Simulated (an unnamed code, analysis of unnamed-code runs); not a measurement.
# Preparing ScOF (P2_1/c) as a host crystal

Aim: the runs on the perfect crystal ScOF (P2_1/c) that a defect calculation needs first.

Program: the unnamed code. Level of theory: plane-wave PAW DFT, LDA; relaxation of the host's cell and atoms, in the first sound run; inputs show where later runs differ. Results are calculated unless marked as measured.

**1. The structure**

It takes space group P2_1/c (No. 14, monoclinic). The conventional cell has a = 5.184 Å, b = 5.156 Å, c = 5.250 Å, α = 90.00°, β = 99.86°, γ = 90.00°. Nearest to Sc lie 4 O at 2.07 to 2.14 Å and 3 F at 2.14 to 2.28 Å. Nearest to O lie 4 Sc at 2.07 to 2.14 Å. F has 3 Sc at 2.14 to 2.28 Å nearest. Farther neighbours and most contacts between anions are not listed.

**2. Host cell relaxation**

Lattice and positions are set free, within the symmetry that the program keeps.

File cell/input.yaml:

```yaml
crystal:
  lattice:
    - [5.1842765, 0.0, 0.0]
    - [0.0, 5.1559509, 0.0]
    - [-0.898973, 0.0, 5.1720209]
  atoms:
    - { symbol: Sc, position: [0.69218549, 0.47249164, 0.28775489] }
    - { symbol: Sc, position: [0.30781451, 0.97249164, 0.21224511] }
    - { symbol: Sc, position: [0.30781451, 0.52750836, 0.71224511] }
    - { symbol: Sc, position: [0.69218549, 0.02750836, 0.78775489] }
    - { symbol: O, position: [0.54410088, 0.74629338, 0.0121575] }
    - { symbol: O, position: [0.45589912, 0.24629338, 0.4878425] }
    - { symbol: O, position: [0.45589912, 0.25370662, 0.9878425] }
    - { symbol: O, position: [0.54410088, 0.75370662, 0.5121575] }
    - { symbol: F, position: [0.94311019, 0.32531447, 0.65783167] }
    - { symbol: F, position: [0.05688981, 0.82531447, 0.84216833] }
    - { symbol: F, position: [0.05688981, 0.67468553, 0.34216833] }
    - { symbol: F, position: [0.94311019, 0.17468553, 0.15783167] }
basis:
  ecutwfc: 420
  xc_grid: 2
hamiltonian:
  xc: lda
kpoints:
  mp_grid: { grid: [6, 6, 6] }
scf:
  occupations: { method: fixed }
  max_iter: 100
relax:
  f_tol: 0.005
  max_steps: 60
  cell: {}
output:
  forces: true
  stress: true
checkpoint:
  write: "../cell.run"
  compress: false
  write_wavefunctions: false
  write_every: 100000
```

On the command line:

```sh
> dft run input.yaml --threads 4 --pin off --max-ram 7536MiB --backend cpu --events-out ev --progress --plain --runs-dir out
```

Numbers of over 12 decimals in the logs are rounded to 6 here.

Output:

```text
[... repeated set-up lines and file paths are left out, and long positions are rounded to six places ...]
Engine: dft, x86_64-unknown-linux-gnu
Pseudopotentials: kind: paw
Pseudopotential: Sc, paw, valence charge 11, recommended cutoff 420 eV (normal), Sc.paw
Pseudopotential: O, paw, valence charge 6, recommended cutoff 420 eV (normal), O.paw
Pseudopotential: F, paw, valence charge 7, recommended cutoff 420 eV (normal), F.paw
Functional definition: SPW92
  exchange = slater_x
  correlation = pw_c
Crystal: 12 atoms, lattice volume = 138.247 Å³
Basis set: ecut = 420 eV, 2709 PW (Γ), exchange–correlation on 72×72×72 points (8 copies of the dense FFT grid, shifted against one another)
Bands: 60, of which v1, the nominal top of the filled ones, is band 48 counted from 1 (47 counted from 0)
Symmetry: 4 space group operations
Space group: P21/c (ITA 14), of the structure as read, at distance tolerance 5.2e-5 Å
k-points: 80 of 216
Non-local potential: Sc, projectors of the file, l = 0: 3, l = 1: 2, l = 2: 3, l = 3: 1
Non-local potential: O, projectors of the file, l = 0: 2, l = 1: 2, l = 2: 1
Non-local potential: F, projectors of the file, l = 0: 2, l = 1: 2, l = 2: 1
PAW form: soft (Blöchl's): semilocal exchange-correlation on the pseudo side does not see the compensation charge
PAW frozen core: Sc, regenerated for the run's functional, and the local potential with it (the file was generated under x = pbe(κ = 0.804, μ = 0.219515), c = pbe(β = 0.066725))
PAW frozen core: O, regenerated for the run's functional, and the local potential with it (the file was generated under x = pbe(κ = 0.804, μ = 0.219515), c = pbe(β = 0.066725))
PAW frozen core: F, regenerated for the run's functional, and the local potential with it (the file was generated under x = pbe(κ = 0.804, μ = 0.219515), c = pbe(β = 0.066725))
PAW one-centre angular grid: Sc, 590 points (default); XC on 64 Gauss nodes
PAW one-centre angular grid: O, 110 points (default); XC on 64 Gauss nodes
PAW one-centre angular grid: F, 110 points (default); XC on 64 Gauss nodes
Initial density: superposition of atomic densities (neutral atoms: chi_scale 0, normalization atom), corrected by the library's trained network
Initial wavefunctions: pseudopotential atomic-orbital guess
Functional: x = slater, c = lda
SCF iter   1: F=—  HF=-13777.424473 eV  |F-HF|=—  |Δ(HF+E_count)|=         —  Δρ=2.10e-2  dr2=5.06e-1  ethr=1.77e-3  ⟨swp⟩=3.1  Hψ=15753  notcnv=0  defer=552
preconditioner: auto → Resta (q_TF=auto, 2.567 Å⁻¹)  ε∞=4.0  [insulator: Δε(μ)=4.166 eV  Ē_g=17.214 eV  n_scr=36 (ndim 8)  ℏωp=29.6 eV  f_vac=0.065  ε∞_Penn≈4.0]
SCF iter   2: F=—  HF=-13777.307127 eV  |F-HF|=—  |Δ(HF+E_count)|=   1.17e-1  Δρ=7.48e-3  dr2=4.09e-2  ethr=5.28e-4  ⟨swp⟩=2.1  Hψ=8062  notcnv=0  defer=779
SCF iter   3: F=—  HF=-13777.297201 eV  |F-HF|=—  |Δ(HF+E_count)|=   9.93e-3  Δρ=2.72e-3  dr2=7.31e-3  ethr=4.26e-5  ⟨swp⟩=2.1  Hψ=6730  notcnv=0  defer=560
automatic band count: iteration 3 solves 57 bands in place of 60: the levels show a gap, and the empty bands left out lie too high to hold charge; the band table lists the bands solved (type scf.n_extra_bands for more)
SCF iter   4: F=—  HF=-13777.295602 eV  |F-HF|=—  |Δ(HF+E_count)|=   1.60e-3  Δρ=1.28e-3  dr2=1.51e-3  ethr=7.61e-6  ⟨swp⟩=3.0  Hψ=8295  notcnv=0  defer=560
SCF iter   5: F=—  HF=-13777.295238 eV  |F-HF|=—  |Δ(HF+E_count)|=   3.64e-4  Δρ=2.57e-4  dr2=1.09e-4  ethr=1.57e-6  ⟨swp⟩=2.0  Hψ=7040  notcnv=0  defer=560
SCF iter   6: F=—  HF=-13777.295231 eV  |F-HF|=—  |Δ(HF+E_count)|=   7.27e-6  Δρ=5.91e-5  dr2=7.59e-6  ethr=1.14e-7  ⟨swp⟩=2.8  Hψ=7050  notcnv=0  defer=243
SCF iter   7: F=—  HF=-13777.295230 eV  |F-HF|=—  |Δ(HF+E_count)|=   1.17e-6  Δρ=1.43e-5  dr2=3.28e-7  ethr=7.90e-9  ⟨swp⟩=2.6  Hψ=7906  notcnv=0  defer=240
SCF iter   8: F=-13777.295230 eV  HF=-13777.295230 eV  |F-HF|=5.06e-9  |Δ(HF+E_count)|=   3.24e-8  Δρ=4.04e-6  dr2=2.28e-8  ethr=1.04e-10  ⟨swp⟩=4.0  Hψ=14502  notcnv=0
SCF 1 converged in 8 iterations: F = -13777.295230 eV  dr2 = 2.28e-8
  greatest PAW one-centre occupation: 0.998 electrons in one spin orbital (limit 2), on the Sc atom at site 3 (counted from 0), in its partial waves of l = 0
relax step   1: F+E_penalty+E_count = -13777.29522975 eV  Δ(F+E_penalty+E_count) = +0.000e0 eV  max|allowed force component| = 1.373e-1 eV/Å  Δτ_max = 0.0000 Å  P = -8.728 GPa  Ω = 138.247 Å³  (8 SCF iters, dr2 threshold 1.00e-7 eV, accepted)
[... the SCF cycles and remarks between the steps are left out from here to the last step ...]
relax step   2: F+E_penalty+E_count = -13777.51957725 eV  Δ(F+E_penalty+E_count) = -2.243e-1 eV  max|allowed force component| = 2.992e-2 eV/Å  Δτ_max = 0.0032 Å  P = -1.598 GPa  Ω = 132.472 Å³  energy of the carried Pulay correction = +3.463e-2 eV  (7 SCF iters, dr2 threshold 1.20e-6 eV, accepted)
relax step   3: F+E_penalty+E_count = -13777.53355351 eV  Δ(F+E_penalty+E_count) = -1.398e-2 eV  max|allowed force component| = 1.902e-2 eV/Å  Δτ_max = 0.0034 Å  P = +0.139 GPa  Ω = 131.215 Å³  energy of the carried Pulay correction = +4.236e-2 eV  (6 SCF iters, dr2 threshold 1.20e-6 eV, accepted)
relax step   4: F+E_penalty+E_count = -13777.53335965 eV  Δ(F+E_penalty+E_count) = +1.939e-4 eV  max|allowed force component| = 1.384e-2 eV/Å  Δτ_max = 0.0006 Å  P = +0.036 GPa  Ω = 131.272 Å³  energy of the carried Pulay correction = +4.201e-2 eV  (4 SCF iters, dr2 threshold 2.56e-7 eV, accepted)
relax step   5: F+E_penalty+E_count = -13777.53320246 eV  Δ(F+E_penalty+E_count) = +1.572e-4 eV  max|allowed force component| = 3.373e-3 eV/Å  Δτ_max = 0.0048 Å  P = +0.001 GPa  Ω = 131.318 Å³  energy of the carried Pulay correction = +4.172e-2 eV  (6 SCF iters, dr2 threshold 3.76e-8 eV, accepted)
relax step   6: F+E_penalty+E_count = -13777.50174115 eV  Δ(F+E_penalty+E_count) = +3.146e-2 eV  max|allowed force component| = 3.819e-3 eV/Å  Δτ_max = 0.0000 Å  P = -0.453 GPa  Ω = 131.318 Å³  stress off target by 4.68e-1 GPa  SCF on the basis re-selected at this cell (its energy is not comparable with the rows above)  (7 SCF iters)
relax step   7: F+E_penalty+E_count = -13777.50431292 eV  Δ(F+E_penalty+E_count) = -2.572e-3 eV  max|allowed force component| = 3.070e-3 eV/Å  Δτ_max = 0.0018 Å  P = -0.009 GPa  Ω = 130.979 Å³  energy of the carried Pulay correction = +2.070e-3 eV  (6 SCF iters, dr2 threshold 5.47e-7 eV, accepted)
iter 1 solved again at ethr=1.29e-9 eV; its pass at ethr=3.10e-3 eV (dr2=1.24e-6 eV) is discarded
SCF iter   1: F=—  HF=-13777.502146 eV  |F-HF|=—  |Δ(HF+E_count)|=         —  Δρ=3.72e-5  dr2=3.06e-7  ethr=1.29e-9  ⟨swp⟩=4.0  Hψ=30123  notcnv=0  defer=800
SCF iter   2: F=—  HF=-13777.502146 eV  |F-HF|=—  |Δ(HF+E_count)|=   5.75e-8  Δρ=1.63e-5  dr2=9.38e-8  ethr=3.19e-10  ⟨swp⟩=2.0  Hψ=6869  notcnv=0  defer=800
SCF iter   3: F=—  HF=-13777.502146 eV  |F-HF|=—  |Δ(HF+E_count)|=   3.99e-9  Δρ=7.64e-6  dr2=1.55e-8  ethr=9.77e-11  ⟨swp⟩=2.0  Hψ=6141  notcnv=0  defer=800
SCF iter   4: F=—  HF=-13777.502146 eV  |F-HF|=—  |Δ(HF+E_count)|=   1.84e-9  Δρ=1.43e-6  dr2=2.36e-9  ethr=1.61e-11  ⟨swp⟩=2.1  Hψ=6439  notcnv=0  defer=800
SCF iter   5: F=—  HF=-13777.502146 eV  |F-HF|=—  |Δ(HF+E_count)|=  2.36e-10  Δρ=5.11e-7  dr2=4.77e-10  ethr=2.45e-12  ⟨swp⟩=2.0  Hψ=6541  notcnv=0  defer=800
SCF iter   6: F=-13777.502146 eV  HF=-13777.502146 eV  |F-HF|=3.64e-12  |Δ(HF+E_count)|=  4.37e-11  Δρ=1.47e-7  dr2=4.84e-11  ethr=1.00e-12  ⟨swp⟩=4.0  Hψ=14626  notcnv=0
SCF 8 converged in 6 iterations: F = -13777.502146 eV  dr2 = 4.84e-11
relax step   8: F+E_penalty+E_count = -13777.50214576 eV  Δ(F+E_penalty+E_count) = +2.167e-3 eV  max|allowed force component| = 3.117e-3 eV/Å  Δτ_max = 0.0000 Å  P = -0.025 GPa  Ω = 130.979 Å³  stress off target by 3.12e-2 GPa  SCF on the basis re-selected at this cell (its energy is not comparable with the rows above)  (6 SCF iters)
basis re-selected at this cell: Δ(F+E_penalty+E_count) = +2.167e-3 eV, ΔP = -0.017 GPa vs the last step (what re-selecting the basis moved, of the pressure what is left beyond the Pulay correction that the steps carried, after the strain that the cell walked [...]
SCF converged after 6 iterations
Free energy (F): -13777.502146 eV
Harris-Foulkes:  -13777.502146 eV  (|F-HF|=3.64e-12)
Internal energy: -13777.502146 eV  (E = F + TS)
E sigma→0 (E₀):  -13777.502146 eV
Fermi energy:    7.647104 eV
--- Per-component energies (eV) ---
  E_band       = -679.959669
  E_kinetic    = 2583.666556
  E_local      = -6428.387033  (includes V_loc(G=0)·N_el)
  E_nonlocal   = 829.746744
  E_hartree    = 2258.879843
  E_xc         = -1026.570199
  E_vxc        = -1306.904926  (∫ρ·V_xc dr)
  E_paw        = -4974.041436  (= ΣΔE_a)
  E_vpaw       = -875.858748  (= ΣTr[D̂ρ^β])
  E_aug_tail   = 0.018387  (compensation charges beyond the density's cutoff)
  E_ewald      = -7022.875391
  E_core_change = 2.060384  (= ΣΔE_core)
  E_smearing   = -0.000000  (= −TS)
  E_closure    = -0.000000  (closes the sum)
  Σ components = -13777.502146   (vs F -13777.502146, Δ=0.00e0)
--- Forces (eV/Å), atoms counted from 1 ---
  atom   1  Sc     0.00311691    -0.00073027     0.00037343
  atom   2  Sc    -0.00311691    -0.00073027    -0.00037343
  atom   3  Sc    -0.00311691     0.00073027    -0.00037343
  atom   4  Sc     0.00311691     0.00073027     0.00037343
  atom   5  O     -0.00105042    -0.00003453    -0.00023693
  atom   6  O      0.00105042    -0.00003453     0.00023693
  atom   7  O      0.00105042     0.00003453     0.00023693
  atom   8  O     -0.00105042     0.00003453    -0.00023693
  atom   9  F     -0.00164572    -0.00031761    -0.00037087
  atom  10  F      0.00164572    -0.00031761     0.00037087
  atom  11  F      0.00164572     0.00031761     0.00037087
  atom  12  F     -0.00164572     0.00031761    -0.00037087
  max |Σ_I F_I| component: 0.00e0 eV/Å
--- Stress (GPa, compression-positive) ---
       -0.031157       0.000000      -0.000691
        0.000000      -0.020885       0.000000
       -0.000691       0.000000      -0.023609
  P = ⅓ Tr σ = -0.0252 GPa (-0.252 kbar)
--- Relaxed structure (6 steps of the walk, 6 accepted, 2 SCFs on fresh bases) ---
  F+E_penalty+E_count = -13777.50214576 eV   max|allowed force component| = 3.117e-3 eV/Å   (the final SCF, on the basis selected at the relaxed cell)
  cell:  # Å, volume = 130.9787 Å³
    - [5.091839, 0.0, -0.011779]
    - [0.0, 5.066816, 0.0]
    - [-0.894695, 0.0, 5.078880]
  atoms:
    - { symbol: Sc, position: [0.692505, 0.470785, 0.288215] }
    - { symbol: Sc, position: [0.307495, 0.970785, 0.211785] }
    - { symbol: Sc, position: [0.307495, 0.529215, 0.711785] }
    - { symbol: Sc, position: [0.692505, 0.029215, 0.788215] }
    - { symbol: O, position: [0.545208, 0.746273, 0.011899] }
    - { symbol: O, position: [0.454792, 0.246273, 0.488101] }
    - { symbol: O, position: [0.454792, 0.253727, 0.988101] }
    - { symbol: O, position: [0.545208, 0.753727, 0.511899] }
    - { symbol: F, position: [0.942892, 0.325700, 0.657376] }
    - { symbol: F, position: [0.057108, 0.825700, 0.842624] }
    - { symbol: F, position: [0.057108, 0.674300, 0.342624] }
    - { symbol: F, position: [0.942892, 0.174300, 0.157376] }
```

Elapsed: 47 s, on 4 threads of Intel Xeon Platinum 8488C (Sapphire Rapids), shared host; peak memory 0.88 GiB.

The steps of the relaxation:

| step | energy less that of the first step (eV) | largest force component (eV/Å) | pressure (GPa) | volume (Å³) |
| --- | --- | --- | --- | --- |
| 1 | 0.0000 | 0.1373 | -8.73 | 138.25 |
| 2 | -0.2243 | 0.0299 | -1.60 | 132.47 |
| 3 | -0.2383 | 0.0190 | 0.14 | 131.21 |
| 4 | -0.2381 | 0.0138 | 0.04 | 131.27 |
| 5 | -0.2380 | 0.0034 | 0.00 | 131.32 |
| 6 | -0.2065 | 0.0038 | -0.45 | 131.32 |
| 7 | -0.2091 | 0.0031 | -0.01 | 130.98 |
| 8* | -0.2069 | 0.0031 | -0.03 | 130.98 |

Relaxation steps marked * repeat the geometry before them on a plane-wave basis chosen anew for their cell, so energy and pressure can jump there. The log counts 2 steps on a newly chosen plane-wave basis, not all of them marked here; energy and pressure can jump at such steps.

The run keeps the 4 symmetry operations that it works with, so distortions that break them were not tested.

| cell as run | before | after | change |
| --- | --- | --- | --- |
| a (Å) | 5.184 | 5.092 | -1.8 % |
| b (Å) | 5.156 | 5.067 | -1.7 % |
| c (Å) | 5.250 | 5.157 | -1.8 % |
| β (°) | 99.86 | 100.12 | +0.3 % |
| volume (Å³/atom) | 11.52 | 10.91 | -5.3 % |

Numbers from this step:

```
pressure : -0.02522 GPa
```

The relaxation ends with a largest force component of 0.0031 eV/Å and a pressure of -0.03 GPa.

**3. Primitive cell on a dense mesh**

A dense mesh gives the host's converged energy, against which the supercell's sampling is tested.

This step: plane-wave PAW DFT, LDA; single point of the host's primitive cell on a dense mesh (unnamed code).

File dense/input.yaml:

```yaml
crystal:
  lattice:
    - [5.0918386981, 0.0, -0.0117785069]
    - [0.0, 5.0668156861, 0.0]
    - [-0.8946946008, 0.0, 5.0788796081]
  atoms:
    - { symbol: Sc, position: [0.6925048593, 0.4707852154, 0.2882151794] }
    - { symbol: Sc, position: [0.3074951407, 0.9707852154, 0.2117848206] }
    - { symbol: Sc, position: [0.3074951407, 0.5292147846, 0.7117848206] }
    - { symbol: Sc, position: [0.6925048593, 0.0292147846, 0.7882151794] }
    - { symbol: O, position: [0.5452078747, 0.746272584, 0.0118994671] }
    - { symbol: O, position: [0.4547921253, 0.246272584, 0.4881005329] }
    - { symbol: O, position: [0.4547921253, 0.253727416, 0.9881005329] }
    - { symbol: O, position: [0.5452078747, 0.753727416, 0.5118994671] }
    - { symbol: F, position: [0.9428922123, 0.325699852, 0.6573756785] }
    - { symbol: F, position: [0.0571077877, 0.825699852, 0.8426243215] }
    - { symbol: F, position: [0.0571077877, 0.674300148, 0.3426243215] }
    - { symbol: F, position: [0.9428922123, 0.174300148, 0.1573756785] }
basis:
  ecutwfc: 420
  xc_grid: 2
hamiltonian:
  xc: lda
kpoints:
  mp_grid: { grid: [6, 6, 6] }
scf:
  occupations: { method: fermi_dirac, width: 0.01 }
  max_iter: 80
```

Output:

```text
[...]
Crystal: 12 atoms, lattice volume = 130.979 Å³
Basis set: ecut = 420 eV, 2551 PW (Γ), exchange–correlation on 72×72×72 points (8 copies of the dense FFT grid, shifted against one another)
Bands: 60, of which v1, the nominal top of the filled ones, is band 48 counted from 1 (47 counted from 0)
Symmetry: 4 space group operations
[...]
k-points: 80 of 216
[...]
SCF iter   1: F=—  HF=-13777.627318 eV  |F-HF|=—  |Δ(HF+E_count)|=         —  Δρ=2.11e-2  dr2=4.78e-1  ethr=1.77e-3  ⟨swp⟩=5.0  Hψ=17603  notcnv=0  defer=55
[...]
SCF iter   8: F=-13777.502146 eV  HF=-13777.502146 eV  |F-HF|=1.02e-10  |Δ(HF+E_count)|=   1.33e-8  Δρ=3.61e-6  dr2=1.48e-8  ethr=1.36e-10  ⟨swp⟩=2.1  Hψ=8727  notcnv=0
SCF 1 converged in 8 iterations: F = -13777.502146 eV  dr2 = 1.48e-8
[...]
SCF converged after 8 iterations
Free energy (F): -13777.502146 eV
[...]
Internal energy: -13777.502146 eV  (E = F + TS)
E sigma→0 (E₀):  -13777.502146 eV
Fermi energy:    9.932198 eV
[...]
```

Elapsed: 5.5 s, on 4 threads; peak memory 0.82 GiB; 21 s of CPU time.

(Part 1 of 3 ends here.)

[Logs are printed without paths, hosts, clocks, repeated set-up lines and the standing remarks that a program may print on its own settings, such as how far it seeks lower states.]

[Hosts, paths, dates, database ids (printed as entryN), source tags and the programs' standing remarks are cut or masked in the printed files.]

[Runs of the host that timed out are not shown.]

[For some hosts the program warned that the k-mesh of the response run may be too coarse for force constants and the static dielectric constant; such warnings are not always shown.]
